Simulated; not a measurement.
# V_O (site 1) in PdSO4 (C2/c), charge +2, part 2 of 2

How does the lattice of PdSO4 (C2/c) respond to V_O (site 1) at charge +2, and which states lie at the filling edge? The model is a cell of 48 host atoms with 1 O taken out.

Plane-wave PAW DFT, LDA and PBEsol; relaxation and single points of a defect supercell at fixed charge in a uniform background.

So far. Step 4 (Levels and charges at this geometry, PBEsol): Under PBEsol at the zone centre alone the largest force component on this structure is 0.33 eV/Å, so it isn't at rest in these settings.

### Step 4. Levels and charges at this geometry, PBEsol (continued)

Valence density in the ac plane at fractional y = 0.442, through the centre, with atoms of Pd and S and O within 0.45 Å of it. It is the smooth field of the valence electrons, not physical close to the nuclei.

Values in units of 1e0 e/Å³, 13 rows by 16 columns, each cell a mean:
```
0.0 0.0 0.1 0.1 0.2 0.6 0.9 0.4 0.1 0.1 0.3 0.5 0.3 0.1 0.1 0.1
0.8 0.2 0.0 0.0 0.0 0.1 0.3 0.3 0.2 0.1 0.2 0.5 0.3 0.1 0.2 0.6
6.7 2.7 0.2 0.1 0.3 0.8 0.4 0.8 3.0 1.8 0.4 0.8 0.5 0.1 0.2 2.5
4.2 2.4 0.5 0.2 0.8 4.8 3.4 1.0 4.9 4.8 0.7 0.2 0.2 0.1 0.1 0.9
0.2 0.8 2.6 1.6 0.9 2.3 2.2 0.5 0.6 0.9 0.3 0.1 0.0 0.0 0.0 0.1
0.0 0.4 2.8 2.8 1.2 0.8 0.8 0.2 0.1 0.1 0.3 0.2 0.1 0.1 0.0 0.0
0.0 0.0 0.2 0.4 0.4 1.0 1.0 0.3 0.1 0.1 0.3 0.3 0.2 0.3 0.2 0.1
0.2 0.1 0.0 0.0 0.1 0.2 0.5 0.3 0.2 0.3 1.3 1.2 0.2 0.2 0.2 0.3
3.7 0.8 0.1 0.0 0.1 0.2 0.3 1.7 3.3 1.0 1.6 2.1 0.4 0.1 0.3 2.6
7.1 2.3 0.2 0.1 0.8 2.7 1.3 2.8 8.5 3.8 0.4 0.3 0.1 0.0 0.2 2.8
0.8 0.8 1.0 0.5 1.0 4.2 2.8 0.6 1.5 1.2 0.5 0.1 0.0 0.0 0.0 0.3
0.1 0.9 4.9 3.4 1.2 1.2 1.0 0.2 0.2 1.5 4.3 1.6 0.1 0.0 0.0 0.0
0.0 0.2 1.6 1.8 1.0 0.9 0.9 0.2 0.1 0.8 3.9 2.4 0.3 0.1 0.0 0.0
```
Columns run along a (9.7 Å), rows up along c (9.5 Å). Atoms in or near the plane, at fractional coordinates: Pd at (0.99, 0.26), Pd at (0.01, 0.75), Pd at (0.50, 0.25), S at (0.33, 0.07), S at (0.34, 0.58), O at (0.66, 0.34), O at (0.34, 0.20), O at (0.35, 0.70), O at (0.17, 0.10), O at (0.18, 0.61), O at (0.66, 0.07).

### Step 5. A twin run

A result that moves with a numerical setting isn't converged in it, so settings are changed against the first run's last step.

Input file qp2.try0/input.yaml:

```yaml
crystal:
  lattice:
    - [-1.42657716, 6.12807884, 7.33403618]
    - [5.839451, 0.0, 7.30859539]
    - [7.26602816, 6.12807884, -0.02544079]
  atoms:
    - { symbol: Pd, position: [-0.00818542, 0.50093175, 0.26193018] }
    - { symbol: Pd, position: [0.00517011, 0.50037259, 0.75315155] }
[... 4 atom lines left out ...]
    - { symbol: Pd, position: [0.5046168, 0.49533439, 0.25024963] }
    - { symbol: Pd, position: [0.52263321, 0.50883768, 0.71669061] }
[... 2 atom lines left out ...]
    - { symbol: S, position: [0.6481623, 0.5782898, 0.45475081] }
[... 2 atom lines left out ...]
    - { symbol: S, position: [0.33923017, 0.41181813, 0.57844035] }
[... 4 atom lines left out ...]
    - { symbol: O, position: [0.66073283, 0.50214016, 0.33978788] }
    - { symbol: O, position: [0.68399222, 0.53967631, 0.77533723] }
    - { symbol: O, position: [0.024448, 0.25817502, 0.4212576] }
[... 1 atom line left out ...]
    - { symbol: O, position: [0.51818239, 0.76857288, 0.4124402] }
[... 2 atom lines left out ...]
    - { symbol: O, position: [0.35257166, 0.45781128, 0.70126094] }
[... 3 atom lines left out ...]
    - { symbol: O, position: [0.47017622, 0.23800749, 0.57561047] }
[... 6 atom lines left out ...]
    - { symbol: O, position: [0.34770431, 0.5556525, 0.41910089] }
[... 5 atom lines left out ...]
    - { symbol: O, position: [0.81141004, 0.57262977, 0.43039621] }
[... 3 atom lines left out ...]
    - { symbol: O, position: [0.65504084, 0.44083224, 0.06855614] }
  host:
    repeats: [1, 1, 1]
    atoms:
      - { symbol: Pd, position: [0.0, 0.5, 0.25] }
      - { symbol: Pd, position: [0.0, 0.5, 0.75] }
      # ... 46 more atoms of the perfect host
total_charge: 2
basis:
  ecutwfc: 420
  xc_grid: 2
hamiltonian:
  xc: lda
kpoints:
  mp_grid: { grid: [1, 1, 1] }
scf:
  occupations: { method: cold, width: 0.1 }
  algorithm: direct_min
  initial_density: { chi_scale: 0.3 }
  max_iter: 80
output:
  forces: true
  eigenvalues: true
  charged_corrections:
    epsilon: [[4.16, 0.0, -0.48], [0.0, 4.15, 0.0], [-0.48, 0.0, 4.56]]
    static_epsilon: [[5.67, 0.0, -0.63], [0.0, 5.51, 0.0], [-0.63, 0.0, 6.21]]
    defect_position: [0.643647, 0.451239, 0.564137]
```

Started as:

```console
$ dft run input.yaml --threads 4 --pin off --max-ram 6594MiB --backend cpu --events-out ev --progress --plain --runs-dir out
```

Run time: 46 s. Hardware: 4 threads of Arm Neoverse V2, shared host; peak memory 0.8 GiB; 2.7 min of CPU time.

The change under test: scf.algorithm = "direct_min", scf.initial_density.chi_scale = 0.3, scf.occupations.method = "cold" (was "fermi_dirac") and scf.occupations.width = 0.1 (was 0.01). Keys that steer the run, such as step limits, occupations and the start, can differ too, as the input shows.

The energy moves by 0.001 eV against the sound run on this structure.

From the caveats of place-levels on the LDA run of this state at a 2×2×2 shifted mesh, each cut to its opening words:

- charge +2: how wide its charge is, is not read beside other atoms or cores, and a band state would take no correction
- charge +2: a band-filling correction moves a carrier to the host's band edge, which changes its energy by -1.506 eV
- charge +2: the host's ions (past the first shell or, of a walk that freed a part, those that it held) aren't shown at rest: they stand up to 0.531 Å off their sites, 2.94 [...]
- charge +2: its displacements don't fall off away from the defect: farther atoms stand 0.083 Å off the host's places

### Step 6. Results

```yaml
charge: +2
total_moment: none, the run has no spin polarisation
energy_gained_in_the_first_finished_relaxation_of_this_state_as_set_up: 4.12 eV, from the randomly displaced start
largest_displacement_from_the_ideal_sites_lda: 0.51 Å
atoms_nearest_to_the_centre_lda: S 1.22, Pd 1.70, O 1.95, O 2.23, O 2.46, O 2.70, O 2.70 Å
states_at_the_filling_edge_lda_2x2x2_shifted_mesh: filled in part
states_at_the_filling_edge_pbesol_zone_centre_alone: filled in part
```

At charge +2 the cell relaxes by 4.12 eV from its start (a figure that depends in part on that start) in its first finished relaxation; after the last one (LDA) atoms stand up to 0.51 Å from the ideal sites. place-levels (LDA) holds charge +2 at 0 μB, and puts (+2/+1) at 0.00 eV (with band filling) above the valence top, with a gap of 1.25 eV. The energy fell by 4.121 eV from the randomly displaced start; against the sites as typed, O19 ends farthest off, by 0.51 Å, once the mean shift is taken out. Under LDA at a 2×2×2 shifted mesh the largest force component on this structure is 0.27 eV/Å, so it isn't at rest in these settings. Under LDA at a 2×2×2 shifted mesh, some levels at the filling edge are filled in part, under a smearing of 0.01 eV. Under LDA at a 2×2×2 shifted mesh, the place-levels run that reads this state adds a band-filling term of -1.51 eV, which it does where it finds carriers beyond a band edge of the host. Under PBEsol at the zone centre alone, some levels at the filling edge are filled in part, under a smearing of 0.01 eV. Under PBEsol at the zone centre alone, the place-levels run that reads this state adds a band-filling term of -1.38 eV, which it does where it finds carriers beyond a band edge of the host. Fixed occupations did not converge here, and a width of 0.01 eV did. What this leaves open (LDA results): LDA makes the gap too small and tends to spread out bound carriers; spin–orbit coupling, which can matter with heavy atoms, is left out; force components of up to 0.27 eV/Å remain in a run at the final settings.

[Logs are printed without paths, hosts, clocks, repeated set-up lines and the standing remarks that a program may print on its own settings, such as how far it seeks lower states.]

[Hosts, paths, dates, database ids (printed as entryN), source tags and the programs' standing remarks are cut or masked in the printed files.]

[A defect's name tells the site on which it was built; relaxed atoms can leave that site.]

[For some hosts the program warned that the k-mesh of the response run may be too coarse for force constants and the static dielectric constant; such warnings are not shown here.]
